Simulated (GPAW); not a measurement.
**Cost against accuracy in the optics of SiNi3**

How far do the settings move the optical read-outs of SiNi3? The cell comes from an older database entry, whose edges can differ from later determinations, mostly by under a per cent.

Method: DFT, PBE, plane-wave PAW (GPAW data sets), scalar-relativistic, RPA, optical limit, in GPAW 26.7.0.

The database entry behind the starting cell differs from later determinations by our own check (an axis about 0.9 % long against later determinations), so it need not match the best structure at ambient conditions.

## Step 1: Set-up

It takes space group Pm-3m (No. 221, cubic). The conventional cell has a = 3.542 Å, b = 3.542 Å, c = 3.542 Å, α = 90.00°, β = 90.00°, γ = 90.00°. Ni has 8 Ni at 2.50 Å and 4 Si at 2.50 Å nearest. Si has 12 Ni at 2.50 Å nearest. Farther neighbours are not listed.

Structure file:

```cif
data_structure
_symmetry_space_group_name_H-M 'Pm-3m'
_symmetry_Int_Tables_number 221
_cell_length_a 3.5420
_cell_length_b 3.5420
_cell_length_c 3.5420
_cell_angle_alpha 90.000
_cell_angle_beta 90.000
_cell_angle_gamma 90.000
_cell_volume 44.44
loop_
_atom_site_label
_atom_site_type_symbol
_atom_site_symmetry_multiplicity
_atom_site_Wyckoff_symbol
_atom_site_fract_x
_atom_site_fract_y
_atom_site_fract_z
_atom_site_occupancy
Ni1 Ni 3 c 0.50000 0.50000 0.00000 1
Si1 Si 1 a 0.00000 0.00000 0.00000 1
```

## Step 2: Ground state

The self-consistent density comes first; it also tells whether there is a gap, which decides the occupations and the need for a Drude term.

This step: DFT, PBE, plane-wave PAW (GPAW data sets), scalar-relativistic, ground state (GPAW 26.7.0).

Input file gs.py:

```python
from ase import Atoms
from ase.dft.bandgap import bandgap
from gpaw import GPAW, PW, FermiDirac

atoms = Atoms(['Ni', 'Ni', 'Ni', 'Si'],
              cell=[[3.54200000, 0.00000000, 0.00000000],
                    [0.00000000, 3.54200000, 0.00000000],
                    [0.00000000, 0.00000000, 3.54200000]],
              scaled_positions=[[0.50000000, 0.50000000, 0.00000000],
                                [0.50000000, 0.00000000, 0.50000000],
                                [0.00000000, 0.50000000, 0.50000000],
                                [0.00000000, 0.00000000, 0.00000000]],
              pbc=[True, True, True])
atoms.set_initial_magnetic_moments([1.0, 1.0, 1.0, 0.0])
atoms.calc = GPAW(mode=PW(500), xc='PBE', kpts={'size': (6, 6, 6), 'gamma': True},
                  occupations=FermiDirac(0.05), maxiter=150, txt='gs.txt')
print('energy (eV)', atoms.get_potential_energy())
print('Fermi level (eV)', atoms.calc.get_fermi_level())
print('valence electrons', atoms.calc.get_number_of_electrons())
print('gap (eV)', bandgap(atoms.calc, output=None)[0])
print('direct gap (eV)', bandgap(atoms.calc, direct=True, output=None)[0])
print('moments', atoms.get_magnetic_moments().round(3).tolist())
atoms.calc.write('gs.gpw')
```

Launch:

```sh
OMP_NUM_THREADS=1 python gs.py
```

Numbers of over 12 decimals in the logs are rounded to 6 here.

What it wrote:

```text
__  _  _
 | _ |_)|_||  |
 |__||  | ||/\| - 26.7.0

Versions:
  Python: 3.12.14
  ASE:    3.29.0
  Numpy:  2.5.5
  Scipy:  1.18.1
  Libxc:  7.0.0

Input parameters:
  mode=PW(ecut=500.0),
  kpts=MonkhorstPack(size=(6, 6, 6), gamma=True),
  maxiter=150,
  occupations=Occupations(name='fermi-dirac', width=0.05, fixmagmom=False),
  xc=XC(name='PBE')

Diagonalizing LCAO Hamiltonian
Converting LCAO to pw mode
   .--------.
[...]
|         32 |        19.583 |     0.000 |        19.583 |     0.000 |
|        ... |               |           |               |           |
|         36 |        23.076 |     0.000 |        23.076 |     0.000 |

No gap
No difference between direct/indirect transitions

--- standard output ---
energy (eV) -29.019681
Fermi level (eV) 9.423674
valence electrons 52.0
gap (eV) 0.0
direct gap (eV) 0.0
moments [0.0, 0.0, 0.0, 0.0]
[key lines of the parts left out:]
Converged in 12 steps
Free energy:     -29.027072
dipole moment: (-14.898358, -14.898358, -14.898358)  # |e|*Ang
```

Run time: 39 s. Hardware: 1 thread of Arm Neoverse V1, shared host; peak memory 0.18 GiB.

Read-outs, printed or worked out from the files:

| Quantity | Value |
| --- | --- |
| energy | -29.02 eV |
| Fermi energy | 9.424 eV |
| electrons | 52 |

There are states at the Fermi level within the smearing, so the occupations stay smeared and the carriers get a Drude term.

## Step 3: Bands for the response

At the fixed density, many empty bands are solved on the mesh of the response, since the spectrum sums over them.

This step: DFT, PBE, plane-wave PAW (GPAW data sets), scalar-relativistic, bands at fixed density (GPAW 26.7.0).

Input file nscf.py:

```python
from ase.dft.bandgap import bandgap
from gpaw import GPAW, FermiDirac

calc = GPAW('gs.gpw').fixed_density(kpts={'size': (10, 10, 10), 'gamma': True}, nbands=56, convergence={'bands': 50},
                                    occupations=FermiDirac(0.05), txt='nscf.txt')
print('gap (eV)', bandgap(calc, output=None)[0])
print('direct gap (eV)', bandgap(calc, direct=True, output=None)[0])
calc.write('full.gpw', mode='all')
```

Launch:

```sh
OMP_NUM_THREADS=1 python nscf.py
```

What it wrote:

```text
Diagonalizing LCAO Hamiltonian
Converting LCAO to pw mode
convergence criteria:
- Maximum integral of absolute [eigenst]ate change: 4e-08 eV^2 / valence electron
maximum number of iterations: 150

SCF iterations
|iter     |      energy | eigst |  dens |  magmom |
|iter:   1||             | +2.63 |       |  +0.0002|
|iter:   2||             | +1.61 |       |  +0.0002|
|iter:   3||             | +0.48 |       |  +0.0002|
[...]
|iter:  10||             | -6.28 |       |  +0.0002|
|iter:  11||             | -7.14 |       |  +0.0002|
|iter:  12||             | -7.72c|       |  +0.0002|
SCF steps: 12
  __  _  _
 | _ |_)|_||  |
 |__||  | ||/\| - 26.7.0

Versions:
  Python: 3.12.14
  ASE:    3.29.0
  Numpy:  2.5.5
  Scipy:  1.18.1
  Libxc:  7.0.0

Input parameters:
  mode=PW(ecut=500.0),
  convergence={'bands': 50},
  gpts=array([20, 20, 20]),
  kpts=MonkhorstPack(size=(10, 10, 10), gamma=True),
  maxiter=150,
  nbands=56,
  occupations=Occupations(name='fermi-dirac', width=0.05, fixmagmom=False),
  parallel={},
  xc=XC(name='PBE')

--- standard output ---
gap (eV) 0.0
direct gap (eV) 0.0
```

Run time: 2.2 min. Hardware: 1 thread; peak memory 0.29 GiB.

## Step 4: Dielectric function, RPA

Local fields let the induced charge screen the field inside the cell, which as a rule lowers ε, most along directions where the density is uneven.

This step: DFT, PBE, plane-wave PAW (GPAW data sets), scalar-relativistic, RPA, optical limit (GPAW 26.7.0).

Input file df.py:

```python
from gpaw.response.df import DielectricFunction

df = DielectricFunction('full.gpw', frequencies={'type': 'nonlinear', 'domega0': 0.03, 'omega2': 8},
                        ecut=50,
                        eta=0.05,
                        nbands=50,
                        rate=0.03,
                        txt='df.txt')
for direction in ['x']:
    df.get_dielectric_function(xc='RPA', direction=direction, filename=f'df_{direction}.csv')
```

Launch:

```sh
OMP_NUM_THREADS=1 python df.py
```

What it wrote:

```text
Using integrator: PointIntegrator
NonLinearFrequencyDescriptor(from 0.000 to 96.040 eV, 537 points)
Nonperiodic BCs:  [False False False]
Using integrator: PointIntegrator
NonLinearFrequencyDescriptor(from 0.000 to 96.040 eV, 537 points)
Nonperiodic BCs:  [False False False]
Using integrator: PointIntegrator

Calculating chi0 body with:
    Ground state adapter containing:
    Number of spins: 2
    Number of kpoints: 1000
    Number of irreducible kpoints: 56
    Number of completely occupied states: 22
    Number of partially occupied states: 28

[...]
Integral kind: spectral function wings

Calculating drude chi0 with:
    Number of frequency points:537
    Plasma frequency decay rate: 0.03 eV

    Ground state adapter containing:
    Number of spins: 2
    Number of kpoints: 1000
    Number of irreducible kpoints: 56
    Number of completely occupied states: 22
    Number of partially occupied states: 28

Symmetries of q_c:
    Direct symmetries (Uq -> q): 48
    Indirect symmetries (TUq -> q): 0
In total 48 allowed symmetries.

56 groups of equivalent kpoints. 94.400000% reduction.

Integral kind: intraband
Plasma frequency:
[[1.53+0.j 0.  +0.j 0.  +0.j]
 [0.  -0.j 1.53+0.j 0.  +0.j]
 [0.  +0.j 0.  +0.j 1.53+0.j]]
```

Run time: 31 s. Hardware: 1 thread; peak memory 0.26 GiB.

The Im ε, E ∥ x has structure finer than the step of the table below, so its rows give means over 0.5 eV, whole bins alone (the curve runs from 0.305 to 15.0 eV). Peaks (eV: height): 1.04: 89.6, 1.38: 65.7.

Sum at mesh points, not converged in k. Im ε, E ∥ x against photon energy; means over each step:

```tsv
photon energy (eV)	Im ε, E ∥ x
1.0	58.6
1.5	50.6
2.0	22.2
2.5	12.3
3.0	8.23
3.5	6.82
4.0	7.57
4.5	9.49
5.0	8.82
5.5	9.01
6.0	8.51
6.5	6.49
7.0	5.89
7.5	4.90
8.0	4.70
8.5	4.23
9.0	4.27
9.5	3.90
10.0	3.34
10.5	2.76
11.0	2.22
11.5	1.79
12.0	1.51
12.5	1.66
13.0	1.74
13.5	1.53
14.0	1.22
14.5	1.12
```

## Step 5: Local-field cutoff, 15 eV

Local fields come from the short-wavelength part of the response; the cutoff sets how many plane waves describe it.

df.py, as its differences from that of step 4:

```diff
@@ -3,3 +3,3 @@
 df = DielectricFunction('full.gpw', frequencies={'type': 'nonlinear', 'domega0': 0.03, 'omega2': 8},
-                        ecut=50,
+                        ecut=15,
                         eta=0.05,
```

Launch:

```sh
OMP_NUM_THREADS=1 python df.py
```

What it wrote:

```text
Using integrator: PointIntegrator
NonLinearFrequencyDescriptor(from 0.000 to 96.040 eV, 537 points)
Nonperiodic BCs:  [False False False]
Using integrator: PointIntegrator
NonLinearFrequencyDescriptor(from 0.000 to 96.040 eV, 537 points)
Nonperiodic BCs:  [False False False]
Using integrator: PointIntegrator

Calculating chi0 body with:
    Ground state adapter containing:
    Number of spins: 2
    Number of kpoints: 1000
    Number of irreducible kpoints: 56
    Number of completely occupied states: 22
    Number of partially occupied states: 28

[...]
Integral kind: spectral function wings

Calculating drude chi0 with:
    Number of frequency points:537
    Plasma frequency decay rate: 0.03 eV

    Ground state adapter containing:
    Number of spins: 2
    Number of kpoints: 1000
    Number of irreducible kpoints: 56
    Number of completely occupied states: 22
    Number of partially occupied states: 28

Symmetries of q_c:
    Direct symmetries (Uq -> q): 48
    Indirect symmetries (TUq -> q): 0
In total 48 allowed symmetries.

56 groups of equivalent kpoints. 94.400000% reduction.

Integral kind: intraband
Plasma frequency:
[[1.53+0.j 0.  +0.j 0.  +0.j]
 [0.  -0.j 1.53+0.j 0.  +0.j]
 [0.  +0.j 0.  +0.j 1.53+0.j]]
```

The job ended after 30 s (1 thread; peak memory 0.24 GiB).

The local-field cutoff is low, so local fields may not be converged.

The Im ε has structure finer than the step of the table below, so its rows give means over 0.5 eV, whole bins alone (the curve runs from 0.305 to 15.0 eV). Peaks (eV: height): base run 1.04: 89.6, 1.38: 65.7; local-field cutoff, 15 eV 1.04: 89.6, 1.38: 65.6.

The runs together. Im ε against photon energy; means over each step:

```tsv
photon energy (eV)	base run	local-field cutoff, 15 eV
1.0	58.6	58.6
1.5	50.6	50.5
2.0	22.2	22.2
2.5	12.3	12.3
3.0	8.23	8.23
3.5	6.82	6.84
4.0	7.57	7.59
4.5	9.49	9.62
5.0	8.82	8.97
5.5	9.01	9.05
6.0	8.51	8.49
6.5	6.49	6.46
7.0	5.89	5.87
7.5	4.90	4.89
8.0	4.70	4.70
8.5	4.23	4.20
9.0	4.27	4.26
9.5	3.90	3.87
10.0	3.34	3.32
10.5	2.76	2.75
11.0	2.22	2.21
11.5	1.79	1.78
12.0	1.51	1.51
12.5	1.66	1.66
13.0	1.74	1.73
13.5	1.53	1.53
14.0	1.22	1.21
14.5	1.12	1.13
```

## Step 6: Fewer bands

Against step 4, at the same geometry, the band count changes.

How many empty bands does the window need?

df.py, as its differences from that of step 5:

```diff
@@ -3,5 +3,5 @@
 df = DielectricFunction('full.gpw', frequencies={'type': 'nonlinear', 'domega0': 0.03, 'omega2': 8},
-                        ecut=15,
+                        ecut=50,
                         eta=0.05,
-                        nbands=50,
+                        nbands=34,
                         rate=0.03,
```

Launch:

```sh
OMP_NUM_THREADS=1 python df.py
```

What it wrote:

```text
Using integrator: PointIntegrator
NonLinearFrequencyDescriptor(from 0.000 to 80.325 eV, 520 points)
Nonperiodic BCs:  [False False False]
Using integrator: PointIntegrator
NonLinearFrequencyDescriptor(from 0.000 to 80.325 eV, 520 points)
Nonperiodic BCs:  [False False False]
Using integrator: PointIntegrator

Calculating chi0 body with:
    Ground state adapter containing:
    Number of spins: 2
    Number of kpoints: 1000
    Number of irreducible kpoints: 56
    Number of completely occupied states: 22
    Number of partially occupied states: 28

[...]
Integral kind: spectral function wings

Calculating drude chi0 with:
    Number of frequency points:520
    Plasma frequency decay rate: 0.03 eV

    Ground state adapter containing:
    Number of spins: 2
    Number of kpoints: 1000
    Number of irreducible kpoints: 56
    Number of completely occupied states: 22
    Number of partially occupied states: 28

Symmetries of q_c:
    Direct symmetries (Uq -> q): 48
    Indirect symmetries (TUq -> q): 0
In total 48 allowed symmetries.

56 groups of equivalent kpoints. 94.400000% reduction.

Integral kind: intraband
Plasma frequency:
[[1.53+0.j 0.  +0.j 0.  +0.j]
 [0.  -0.j 1.53+0.j 0.  +0.j]
 [0.  +0.j 0.  +0.j 1.53+0.j]]
```

The job ended after 19 s (1 thread; peak memory 0.26 GiB).

The runs together. The Im ε by photon energy; read off at these points:

```tsv
photon energy (eV)	base run	fewer bands
0.50	24.8	24.8
1.00	71.3	71.1
1.38	65.3	65.1
1.50	53.0	52.9
2.00	22.6	22.6
2.50	11.3	11.3
3.00	7.57	7.57
3.50	6.33	6.31
4.00	8.09	8.06
4.50	7.86	7.86
5.00	9.30	9.38
5.50	8.28	8.30
6.00	7.72	7.76
6.50	6.25	6.27
7.00	6.57	6.60
7.50	5.51	5.53
8.00	4.18	4.17
8.50	4.33	4.29
9.00	4.63	4.60
9.50	3.82	3.81
10.00	3.48	3.46
10.50	2.88	2.86
11.00	2.02	1.96
11.50	1.72	1.55
12.00	1.51	1.19
12.50	1.65	-
13.00	1.98	-
13.50	1.47	-
14.00	1.17	-
14.50	1.13	-
```

The most distinct maxima of the Im ε (base run) lie at 1.04 and 1.38 eV, the highest at 1.04 eV.

## Step 7: Another setting tried

In this try the input is made faulty on purpose, to show what that does.

df.py, as its differences from that of step 6:

```diff
@@ -4,4 +4,4 @@
                         ecut=50,
-                        eta=0.05,
-                        nbands=34,
+                        eta=2.0,
+                        nbands=50,
                         rate=0.03,
```

Launch:

```sh
OMP_NUM_THREADS=1 python df.py
```

What it wrote:

```text
Using integrator: PointIntegrator
NonLinearFrequencyDescriptor(from 0.000 to 96.040 eV, 537 points)
Nonperiodic BCs:  [False False False]
Using integrator: PointIntegrator
NonLinearFrequencyDescriptor(from 0.000 to 96.040 eV, 537 points)
Nonperiodic BCs:  [False False False]
Using integrator: PointIntegrator

Calculating chi0 body with:
    Ground state adapter containing:
    Number of spins: 2
    Number of kpoints: 1000
    Number of irreducible kpoints: 56
    Number of completely occupied states: 22
    Number of partially occupied states: 28

    Linear response parametrization:
    q_c: [0.0, 0.0, 0.0]
    Number of frequency points: 537
    Planewave cutoff: 50.0
    Number of bands: 50
    Number of planewaves: 33
    Broadening (eta): 2.0

Integrating chi0 body.

Symmetries of q_c:
    Direct symmetries (Uq -> q): 48
    Indirect symmetries (TUq -> q): 0
In total 48 allowed symmetries.

56 groups of equivalent kpoints. 94.400000% reduction.

Integral kind: spectral function

Calculating chi0 optical extensions with:
    Ground state adapter containing:
    Number of spins: 2
    Number of kpoints: 1000
    Number of irreducible kpoints: 56
    Number of completely occupied states: 22
    Number of partially occupied states: 28

    Linear response parametrization:
    Number of frequency points: 537
    Planewave cutoff: 50.0
    Number of bands: 50
    Number of planewaves: 33
    Broadening (eta): 2.0
Integrating chi0 head and wings.

Symmetries of q_c:
    Direct symmetries (Uq -> q): 48
    Indirect symmetries (TUq -> q): 0
In total 48 allowed symmetries.

56 groups of equivalent kpoints. 94.400000% reduction.

Integral kind: spectral function wings

Calculating drude chi0 with:
    Number of frequency points:537
    Plasma frequency decay rate: 0.03 eV

    Ground state adapter containing:
    Number of spins: 2
    Number of kpoints: 1000
    Number of irreducible kpoints: 56
    Number of completely occupied states: 22
    Number of partially occupied states: 28

Symmetries of q_c:
    Direct symmetries (Uq -> q): 48
    Indirect symmetries (TUq -> q): 0
In total 48 allowed symmetries.

56 groups of equivalent kpoints. 94.400000% reduction.

Integral kind: intraband
Plasma frequency:
[[1.53+0.j 0.  +0.j 0.  +0.j]
 [0.  -0.j 1.53+0.j 0.  +0.j]
 [0.  +0.j 0.  +0.j 1.53+0.j]]
```

Wall time 31 s (1 thread); peak memory 0.26 GiB.

The run finished. A setting was moved off its sound value on purpose, so it serves as a test and not as the result.

The fault put into the input: a broadening of electronvolts.

The base run's input doesn't have this fault.

The Im ε has structure finer than the step of the table below, so its rows give means over 0.5 eV, whole bins alone (the curve runs from 0.305 to 15.0 eV). Peaks (eV: height): sound run 1.04: 89.6, 1.38: 65.7; this run 1.99: 9.81.

The runs together. Table of Im ε by photon energy; means over each step:

```tsv
photon energy (eV)	sound run	this run
1.0	58.6	7.53
1.5	50.6	9.28
2.0	22.2	9.78
2.5	12.3	9.42
3.0	8.23	8.73
3.5	6.82	8.04
4.0	7.57	7.48
4.5	9.49	7.03
5.0	8.82	6.66
5.5	9.01	6.29
6.0	8.51	5.91
6.5	6.49	5.51
7.0	5.89	5.11
7.5	4.90	4.72
8.0	4.70	4.36
8.5	4.23	4.02
9.0	4.27	3.71
9.5	3.90	3.41
10.0	3.34	3.11
10.5	2.76	2.83
11.0	2.22	2.57
11.5	1.79	2.33
12.0	1.51	2.12
12.5	1.66	1.95
13.0	1.74	1.79
13.5	1.53	1.64
14.0	1.22	1.51
14.5	1.12	1.39
```

## Step 8: Broadening, 0.3 eV

Only the lines' width or shape changes, not the transitions.

df.py, as its differences from that of step 7:

```diff
@@ -4,3 +4,3 @@
                         ecut=50,
-                        eta=2.0,
+                        eta=0.3,
                         nbands=50,
```

Launch:

```sh
OMP_NUM_THREADS=1 python df.py
```

What it wrote:

```text
Using integrator: PointIntegrator
NonLinearFrequencyDescriptor(from 0.000 to 96.040 eV, 537 points)
Nonperiodic BCs:  [False False False]
Using integrator: PointIntegrator
NonLinearFrequencyDescriptor(from 0.000 to 96.040 eV, 537 points)
Nonperiodic BCs:  [False False False]
Using integrator: PointIntegrator

Calculating chi0 body with:
    Ground state adapter containing:
    Number of spins: 2
    Number of kpoints: 1000
    Number of irreducible kpoints: 56
    Number of completely occupied states: 22
    Number of partially occupied states: 28

[...]
Integral kind: spectral function wings

Calculating drude chi0 with:
    Number of frequency points:537
    Plasma frequency decay rate: 0.03 eV

    Ground state adapter containing:
    Number of spins: 2
    Number of kpoints: 1000
    Number of irreducible kpoints: 56
    Number of completely occupied states: 22
    Number of partially occupied states: 28

Symmetries of q_c:
    Direct symmetries (Uq -> q): 48
    Indirect symmetries (TUq -> q): 0
In total 48 allowed symmetries.

56 groups of equivalent kpoints. 94.400000% reduction.

Integral kind: intraband
Plasma frequency:
[[1.53+0.j 0.  +0.j 0.  +0.j]
 [0.  -0.j 1.53+0.j 0.  +0.j]
 [0.  +0.j 0.  +0.j 1.53+0.j]]
```

The job ended after 31 s (1 thread; peak memory 0.26 GiB).

[end of part 1 of 2]

[Machine, clock and banner lines and Python warnings are left out of the logs.]

[Logs are printed without paths, hosts, clocks, repeated set-up lines and the standing remarks that a program may print on its own settings, such as how far it seeks lower states.]

[Hosts, paths, dates, database ids (printed as entryN), source tags and the programs' standing remarks are cut or masked in the printed files.]
